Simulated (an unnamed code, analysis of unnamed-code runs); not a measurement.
# V_Al in SrAl2S4 (Cccm), charge 0, part 2 of 2

One charge state (0) of a vacancy in SrAl2S4 (Cccm), run in a cell of 56 host atoms with 1 Al taken out.

unnamed code; plane-wave PAW DFT, PBEsol; relaxation and single points of a defect supercell.

So far: Starting point; Relaxation, PBEsol.

### Step 3. Single point

Level of this step: plane-wave PAW DFT, PBEsol; single point of a neutral defect supercell on the structure relaxed with PBEsol (unnamed code).

This run also reports how far each state near the gap is spread, and the spin density at the nuclei.

q0_M3.point/input.yaml reads:

```yaml
crystal:
  checkpoint: "../q0_M3.relax_smeared.run"
  host: checkpoint
basis:
  ecutwfc: 420
  xc_grid: 2
hamiltonian:
  xc: pbesol
kpoints:
  mp_grid: { grid: [1, 1, 1] }
magnetization:
  spin_polarized: true
  initial_magnetization: 3
  spin_locking: { lock_magnetization: hard }
scf:
  occupations: { method: fermi_dirac, width: 0.01 }
  max_iter: 60
output:
  forces: true
  eigenvalues: true
  charged_corrections:
    epsilon: [5.15, 4.65, 4.64]
    static_epsilon: [9.32, 8.46, 7.92]
    defect_position: [0.619155, 0.380845, 0.62021]
  eigenstates: { localisation: true }
  populations: true
  efg: {}
  band_densities: [{ bands: [v1, v1] }, { bands: [c1, c1] }]
  write_density: true
  write_potential: true
  volumetric_format: npy
checkpoint:
  read: "../q0_M3.relax_smeared.run"
  write: "../q0_M3.point.run"
  compress: false
  write_wavefunctions: false
  write_every: 100000
```

Command:

```bash
$ dft run input.yaml --threads 4 --pin off --max-ram 7536MiB --backend cpu --events-out ev --progress --plain --runs-dir out
```

Numbers of over 12 decimals in the logs are rounded to 6 here.

The program printed:

```text
[...]
crystal.checkpoint: the structure is that of <dir>, a `relax` run, at its step 11: its result, under pbesol at a charge of 0 e; 55 atoms read, 0 with a starting moment; crystal.structure_sha256 for this input is
Sr: output.efg is read without spin–orbit coupling, which moves field gradients at and beside such atoms by some per cent and up to a factor of two; PAW files take it under magnetization.noncollinear and magnetization.spin_orbit
[...]
Crystal: 55 atoms, lattice volume = 1277.713 Å³
Basis set: ecut = 420 eV, 24919 PW (Γ), exchange–correlation on 200×162×160 points (8 copies of the dense FFT grid, shifted against one another)
Bands: 215, of which v1, the nominal top of the filled ones, is band 159 counted from 1 (158 counted from 0)
Symmetry: 1 space group operations
[...]
k-points: 1
[...]
Starting moments: Σ|m| = 3 μB on 55 of 55 sites; this step starts from the density that it was given
[...]
SCF iter   1: F=—  HF=-64198.350565 eV  |F-HF|=—  |Δ(HF+E_count)|=         —  Δρ=2.32e-7 (↑2.03e-7 ↓2.32e-7)  dr2=3.31e-9  dr2_m=1.26e-10  M=3.000 μB ∫|m|=3.146 μB  β_m=0.30  ethr=3.43e-12  ⟨swp⟩=5.0  Hψ=1071  notcnv=0
[...]
SCF iter   2: F=-64198.350565 eV  HF=-64198.350565 eV  |F-HF|=3.20e-9  |Δ(HF+E_count)|=   1.67e-9  Δρ=1.77e-7 (↑1.58e-7 ↓1.77e-7)  dr2=1.97e-9  dr2_m=7.24e-11  M=3.000 μB ∫|m|=3.146 μB  ethr=1.04e-12  ⟨swp⟩=6.0  Hψ=1892  notcnv=0
SCF 1 converged in 2 iterations: F = -64198.350565 eV  dr2 = 1.97e-9
[...]
SCF converged after 2 iterations
Magnetization: 3.0000 μB (160.0000 up, 157.0000 down)
Absolute magnetization: 3.1432 μB (∫|ρ↑−ρ↓|, with the PAW one-centre terms)
[...]
Per-site moments (μB) at R_I (Å): [(0.000307776, 1.264422), (0.000944409, 1.252004), (0.00185736, 1.252374), [... 52 left out ...]
Free energy (F): -64198.350565 eV
[...]
Internal energy: -64198.350565 eV  (E = F + TS)
E sigma→0 (E₀):  -64198.350565 eV
Fermi energy:    4.591186 (↑ 6.285895, ↓ 4.488723) eV
[...]
--- Forces (eV/Å), atoms counted from 1 ---
  atom   1  Sr     0.00005088    -0.00093908     0.00322097
  atom   2  Sr    -0.00101658     0.00239783    -0.00035785
  [... 1 atom left out ...]
  atom   4  Sr    -0.00066097     0.00046147    -0.00158923
  [... 3 atoms left out ...]
  atom   8  Sr     0.00032168     0.00092450     0.00174344
  [... 4 atoms left out ...]
  atom  13  Al    -0.00627306     0.00087209     0.00103522
  atom  14  Al    -0.00381658     0.00777290    -0.00087288
  [... 10 atoms left out ...]
  atom  25  S      0.00130887     0.00233267     0.00010708
  [... 1 atom left out ...]
  atom  27  S     -0.00456258    -0.00736757     0.00067958
  [... 2 atoms left out ...]
  atom  30  S      0.00584559    -0.00469727     0.00041782
  [... 11 atoms left out ...]
  atom  42  S     -0.00123968     0.00200025     0.00034592
  [... 4 atoms left out ...]
  atom  47  S     -0.00088070    -0.00043710    -0.00432994
  [... 5 atoms left out ...]
  atom  53  S      0.00134964    -0.00092387     0.00188030
  [... 2 atoms left out ...]
  max |Σ_I F_I| component: 3.84e-5 eV/Å
--- PAW observables at the nuclei: V_zz in 10²¹ V/m², potentials from the cell's mean, atoms counted from 1 ---
  [... 6 lines on atoms farther from the defect left out ...]
  atom   4  Sr V_zz =    +3.760543   η = 0.4819   by run symmetry: allowed
            electrostatic potential = -5506.109566 V   contact ρ = 400380.212659 e/Å³   contact ρ_s (e/Å³): all electrons -0.087158, valence -0.086511
  [... 6 lines on atoms farther from the defect left out ...]
  atom   8  Sr V_zz =    +3.769718   η = 0.4886   by run symmetry: allowed
[...]
atom  13  Al V_zz =    +1.504067   η = 0.7711   by run symmetry: allowed
[...]
atom  14  Al V_zz =    -1.448899   η = 0.5611   by run symmetry: allowed
[...]
atom  25  S  V_zz =    -5.007301   η = 0.7156   by run symmetry: allowed
[...]
atom  27  S  V_zz =   +10.740739   η = 0.9467   by run symmetry: allowed
[...]
atom  30  S  V_zz =   +14.537335   η = 0.5491   by run symmetry: allowed
[...]
atom  42  S  V_zz =    -5.344976   η = 0.4897   by run symmetry: allowed
[...]
atom  47  S  V_zz =   +14.263410   η = 0.6752   by run symmetry: allowed
[...]
atom  53  S  V_zz =   +14.151538   η = 0.6842   by run symmetry: allowed
[...]
--- Band table (eV) ---
[...]
--- Löwdin populations: 55 sites ---
  site symbol       q [e]    m [muB]
     0     Sr      8.3123    -0.0001
     1     Sr      8.3149    -0.0010
  [... 1 atom left out ...]
     3     Sr      8.3245    -0.0021
  [... 3 atoms left out ...]
     7     Sr      8.3244    -0.0020
  [... 4 atoms left out ...]
    12     Al      2.4913    -0.0274
    13     Al      2.4879    -0.0242
  [... 10 atoms left out ...]
    24      S      6.5676     0.0066
  [... 1 atom left out ...]
    26      S      6.4946     0.6195
  [... 2 atoms left out ...]
    29      S      6.4758     0.6192
  [... 11 atoms left out ...]
    41      S      6.5568     0.0108
  [... 4 atoms left out ...]
    46      S      6.4690     0.6432
  [... 5 atoms left out ...]
    52      S      6.4693     0.6424
  [... 2 atoms left out ...]
  spilling = 0.012265 (of n_electrons = 317.000000)
--- Band densities, each state counted as filled ---
  window                                       electrons  max residual (eV)  cut levels
  bands: [v1, v1]                    1.000000 + 1.000000             4.3e-6           0
  bands: [c1, c1]                    1.000000 + 1.000000             6.5e-6           0
```

Wall time 18 s (4 threads of Arm Neoverse V1, shared host); peak memory 1.9 GiB; 68 s of CPU time.

From eigenstates.tsv, first k-point; energies on the run's zero. The participation number counts the atoms that a state is spread over, of 55; bands count from 0.

| spin | band | energy (eV) | occupation | participation | largest share on | share |
| --- | --- | --- | --- | --- | --- | --- |
| down | 151 | 3.974 | 1.00 | 15.2 | S53 | 0.14 |
| down | 152 | 4.090 | 1.00 | 17.1 | S29 | 0.11 |
| down | 153 | 4.174 | 1.00 | 22.2 | S25 | 0.07 |
| down | 154 | 4.177 | 1.00 | 18.9 | S30 | 0.10 |
| down | 155 | 4.210 | 1.00 | 26.1 | S53 | 0.07 |
| down | 156 | 4.220 | 1.00 | 21.2 | S39 | 0.07 |
| down | 157 | 4.754 | 0.00 | 8.2 | S47 | 0.19 |
| down | 158 | 4.973 | 0.00 | 3.9 | S53 | 0.36 |
| down | 159 | 5.126 | 0.00 | 3.8 | S30 | 0.37 |
| down | 160 | 8.152 | 0.00 | 39.0 | Sr1 | 0.05 |
| down | 161 | 8.240 | 0.00 | 52.5 | Sr5 | 0.03 |
| up | 154 | 4.120 | 1.00 | 33.8 | S36 | 0.05 |
| up | 155 | 4.169 | 1.00 | 25.3 | S53 | 0.09 |
| up | 156 | 4.178 | 1.00 | 19.4 | S31 | 0.07 |
| up | 157 | 4.221 | 1.00 | 25.0 | S32 | 0.05 |
| up | 158 | 4.304 | 1.00 | 11.6 | S53 | 0.17 |
| up | 159 | 4.428 | 1.00 | 7.4 | S30 | 0.26 |
| up | 160 | 8.144 | 0.00 | 39.2 | Sr1 | 0.05 |
| up | 161 | 8.216 | 0.00 | 53.6 | Sr5 | 0.02 |
| up | 162 | 8.281 | 0.00 | 45.9 | Sr5 | 0.04 |
| up | 163 | 8.459 | 0.00 | 28.1 | Al17 | 0.05 |
| up | 164 | 8.614 | 0.00 | 36.6 | Al14 | 0.07 |

Under PBEsol at the zone centre alone, the highest filled state is spin up, spread over 7 of 55 atoms, and the lowest empty one, 0.33 eV above it, is spin down, spread over 8 of 55 atoms.

Valence electrons by atom (Löwdin), nearest atoms first, with the excess over far atoms of the same element, which can also hold differences between inequivalent host sites (the log counts sites from 0):

| atom | distance from the centre (Å) | electrons | excess |
| --- | --- | --- | --- |
| S27 | 1.99 | 6.495 | -0.070 |
| S53 | 2.28 | 6.469 | -0.096 |
| S47 | 2.29 | 6.469 | -0.096 |
| S30 | 2.34 | 6.476 | -0.089 |
| Al13 | 2.93 | 2.491 | 0.036 |
| Al14 | 2.94 | 2.488 | 0.032 |
| Sr4 | 3.70 | 8.324 | 0.012 |
| Sr8 | 3.70 | 8.324 | 0.012 |

The largest moments in the atoms' spheres: S47 0.36, S53 0.36, S27 0.36, S30 0.35, S26 0.06, S41 0.03 μB.

Contact couplings A = (2/3) μ0 ge μB gN μN ρs / (2S h), for each element's most abundant magnetic isotope:

| atom | isotope | distance from the centre (Å) | contact spin density (e/Å³) | A (MHz) |
| --- | --- | --- | --- | --- |
| Al13 | 27Al | 2.93 | -0.214 | -12.3 |
| Al15 | 27Al | 5.44 | 0.213 | 12.3 |
| S26 | 33S | 5.42 | 0.636 | 10.8 |
| Al14 | 27Al | 2.94 | -0.176 | -10.2 |
| S27 | 33S | 1.99 | 0.548 | 9.3 |
| Al17 | 27Al | 5.23 | 0.101 | 5.8 |
| S53 | 33S | 2.28 | 0.339 | 5.8 |
| Al18 | 27Al | 5.23 | 0.0972 | 5.6 |
| S47 | 33S | 2.29 | 0.329 | 5.6 |
| S41 | 33S | 5.57 | 0.312 | 5.3 |

Spin density in the ac plane at fractional y = 0.381, through the centre, with atoms of Sr and Al and S within 0.45 Å of it.

Ten even steps from '0' (0.00 e/Å³) to '9' (0.23 e/Å³), each cell a mean:
```
00000000000000110000000000000000000000000
00000000000001233100000000000000000000000
00000000000000246300000000000000000000000
00000000000000012101000000000000000000000
00000000000000000037620000000000000000000
00000000000000000049951000000000000000000
00000000000000000002432000000000000000000
00000000000000000000110000000000000000000
00000000000000000000000000000000000000000
00000000000000000000000000000000000000000
00000000000000000000000010000000000000000
00000000000000000000000133200000000000000
00000000000000000000000026741000000000000
00000000000000000000000001453100000000000
00000000000000000000000001100000000000000
00000000000000000000000001220000000000000
00000000000000000000000000011000000000000
00000000000000000000000000000000000000000
00000000000000000000000000000000000000000
00000000000000000000000000000000000000000
00000000000000000000000000000000000000000
00000000000000000000000000000000000000000
00000000000000000000000000000000000000000
00000000000000000000000000000000000000000
```
Columns run along a (14.7 Å), rows up along c (11.9 Å). Atoms in or near the plane, at fractional coordinates: Sr at (0.88, 0.13), Sr at (0.87, 0.63), Al at (0.62, 0.12), Al at (0.13, 0.13), Al at (0.13, 0.63), S at (0.16, 0.43), S at (0.16, 0.92), S at (0.92, 0.33), S at (0.92, 0.83), S at (0.42, 0.34), S at (0.42, 0.84).

Valence density in the ac plane at fractional y = 0.381, through the centre, with atoms of Sr and Al and S within 0.45 Å of it. It is the smooth field of the valence electrons, not physical close to the nuclei.

Values in e/Å³, 13 rows by 16 columns, each cell a mean:
```
0.1 0.8 1.0 0.3 0.1 0.1 0.2 0.1 0.1 0.7 0.9 0.3 0.1 0.2 0.3 0.1
0.1 0.3 0.9 0.5 0.1 0.2 0.9 0.7 0.1 0.2 0.8 0.5 0.1 0.3 0.9 0.6
0.4 0.1 0.1 0.2 0.1 0.1 0.6 1.0 0.4 0.1 0.1 0.2 0.1 0.1 0.7 1.0
0.5 0.2 0.1 0.0 0.0 0.0 0.1 0.3 0.3 0.1 0.0 0.1 0.4 0.9 0.3 0.4
0.2 0.1 0.1 0.1 0.0 0.0 0.0 0.0 0.0 0.0 0.1 0.1 0.4 2.2 1.6 0.2
0.2 0.3 0.2 0.1 0.0 0.0 0.0 0.0 0.0 0.1 0.0 0.1 0.1 0.8 1.9 0.5
0.2 0.8 0.7 0.2 0.0 0.1 0.1 0.0 0.1 0.5 0.3 0.1 0.0 0.1 0.2 0.2
0.1 0.6 1.1 0.5 0.1 0.2 0.6 0.3 0.1 0.5 1.0 0.3 0.0 0.2 0.6 0.3
0.2 0.1 0.4 0.4 0.1 0.2 0.9 0.9 0.2 0.1 0.5 0.5 0.1 0.2 0.9 0.9
0.6 0.1 0.1 0.1 0.0 0.0 0.3 0.8 0.6 0.1 0.1 0.1 0.2 0.2 0.4 0.9
0.3 0.2 0.1 0.1 0.0 0.0 0.0 0.1 0.3 0.1 0.1 0.1 0.4 1.9 1.0 0.2
0.1 0.2 0.1 0.1 0.0 0.0 0.0 0.0 0.1 0.1 0.1 0.1 0.1 1.5 2.2 0.4
0.2 0.6 0.4 0.1 0.0 0.0 0.0 0.0 0.1 0.4 0.3 0.1 0.1 0.2 0.8 0.4
```
Columns run along a (14.7 Å), rows up along c (11.9 Å). Atoms in or near the plane, at fractional coordinates: Sr at (0.88, 0.13), Sr at (0.87, 0.63), Al at (0.62, 0.12), Al at (0.13, 0.13), Al at (0.13, 0.63), S at (0.16, 0.43), S at (0.16, 0.92), S at (0.92, 0.33), S at (0.92, 0.83), S at (0.42, 0.34), S at (0.42, 0.84).

Electrostatic potential energy in the ac plane at fractional y = 0.381, through the centre, with atoms of Sr and Al and S within 0.45 Å of it. With pseudopotentials it is smooth inside the atoms' cores, unlike the true potential.

Values in eV, 13 rows by 16 columns, each cell a mean:
```
  7 -16 -23   5   9   8   6   9   9  -7 -18   5   9   8   5   6
  9   5 -16  -1   9   6 -19  -8   9   6 -13   0   9   6 -19  -7
  2   8   8   8   9   9  -8 -28   3  10   9   7   6   7  -9 -28
 -1  -6   3  10  10  10   9   3   5  10  10   8  -2 -13   2   1
  4  -7  -7   5  10  10  10  10  10  10  10   9  -2 -33 -24   4
  7  -1  -9  -1   9  10  10  10  10  10  10  10   8 -10 -29  -5
  6 -14  -9   5   9  10   9  10   9   1   3  10  10   8   2   3
  9  -6 -29   1   9   7  -5   6  10  -2 -23   4  10   7  -3   5
  6   9   2   4   9   8 -20 -23   7   9  -1   3   9   8 -20 -23
 -2   4   8  10  10  10   4 -15   0   5   9   8   3   2   1 -18
  1 -10  -4   8  10  10  10   9   0  -9  -1   7  -3 -30 -12   6
  6  -5  -8   0  10  10  10  10   6  -6  -7   3   5 -23 -33  -4
  6  -2  -4   1   9  10  10  10   9   1  -6   1   8   4 -12  -3
```
Columns run along a (14.7 Å; values clipped at the 3rd and 97th percentile), rows up along c (11.9 Å). Atoms in or near the plane, at fractional coordinates: Sr at (0.88, 0.13), Sr at (0.87, 0.63), Al at (0.62, 0.12), Al at (0.13, 0.13), Al at (0.13, 0.63), S at (0.16, 0.43), S at (0.16, 0.92), S at (0.92, 0.33), S at (0.92, 0.83), S at (0.42, 0.34), S at (0.42, 0.84).

From the caveats of place-levels on the PBEsol run of this state at the zone centre alone, each cut to its opening words:

- charge 0 (3 μB): its only k-point is the zone centre, where a defect's energies can be off by tenths of an eV or more
- charge 0 (3 μB): its displacements don't fall off away from the defect: farther atoms stand 0.015 Å off the host's places
- charge 0 (3 μB): flagged: stability check not made

### Step 4. What came out

```
charge                                                                 : 0
total moment                                                           : 3.00 μB, locked in the input
energy over the lowest state of this charge, uncorrected               : 0.89 eV
energy gained in the first finished relaxation of this state as set up : 0.61 eV, from the randomly displaced start
largest displacement from the ideal sites                              : 0.30 Å
atoms nearest to the centre                                            : S 1.99, S 2.28, S 2.29, S 2.34, Al 2.93, Al 2.94 Å
highest filled state at the first k-point                              : spin up, spread over 7 of 55 atoms
lowest empty state at the first k-point                                : 0.33 eV above it, spin down, spread over 8 of 55 atoms
largest contact hyperfine coupling                                     : -12.3 MHz (27Al, Al13)
```

At charge 0 the cell relaxes by 0.61 eV from its start (a figure that depends in part on that start) in its first finished relaxation; after the last one (PBEsol) atoms stand up to 0.30 Å from the ideal sites; at the first k-point the highest filled state is spread over 7 of 55 atoms and the lowest empty one lies 0.33 eV above it. place-levels (PBEsol) holds charge 0 at 1 μB (lowest) and 3 μB (0.89 eV over the lowest), and puts (0/−1) at 1.56 eV above the valence top, with a gap of 3.80 eV. Another run of this charge, with another spin or start, lies 0.89 eV lower under PBEsol at the zone centre alone, so this is not the ground state. The energy fell by 0.611 eV from the randomly displaced start; against the sites as typed, S27 ends farthest off, by 0.30 Å, once the mean shift is taken out. Keep in mind: sampling at the zone centre alone can move energies of charged and open-shell states by tenths of an eV or more in cells of this size; PBEsol makes the gap too small and tends to spread out bound carriers.

[Logs are printed without paths, hosts, clocks, repeated set-up lines and the standing remarks that a program may print on its own settings, such as how far it seeks lower states.]

[Hosts, paths, dates, database ids (printed as entryN), source tags and the programs' standing remarks are cut or masked in the printed files.]

[A defect's name tells the site on which it was built; relaxed atoms can leave that site.]

[For some hosts the program warned that the k-mesh of the response run may be too coarse for force constants and the static dielectric constant; such warnings are not shown here.]
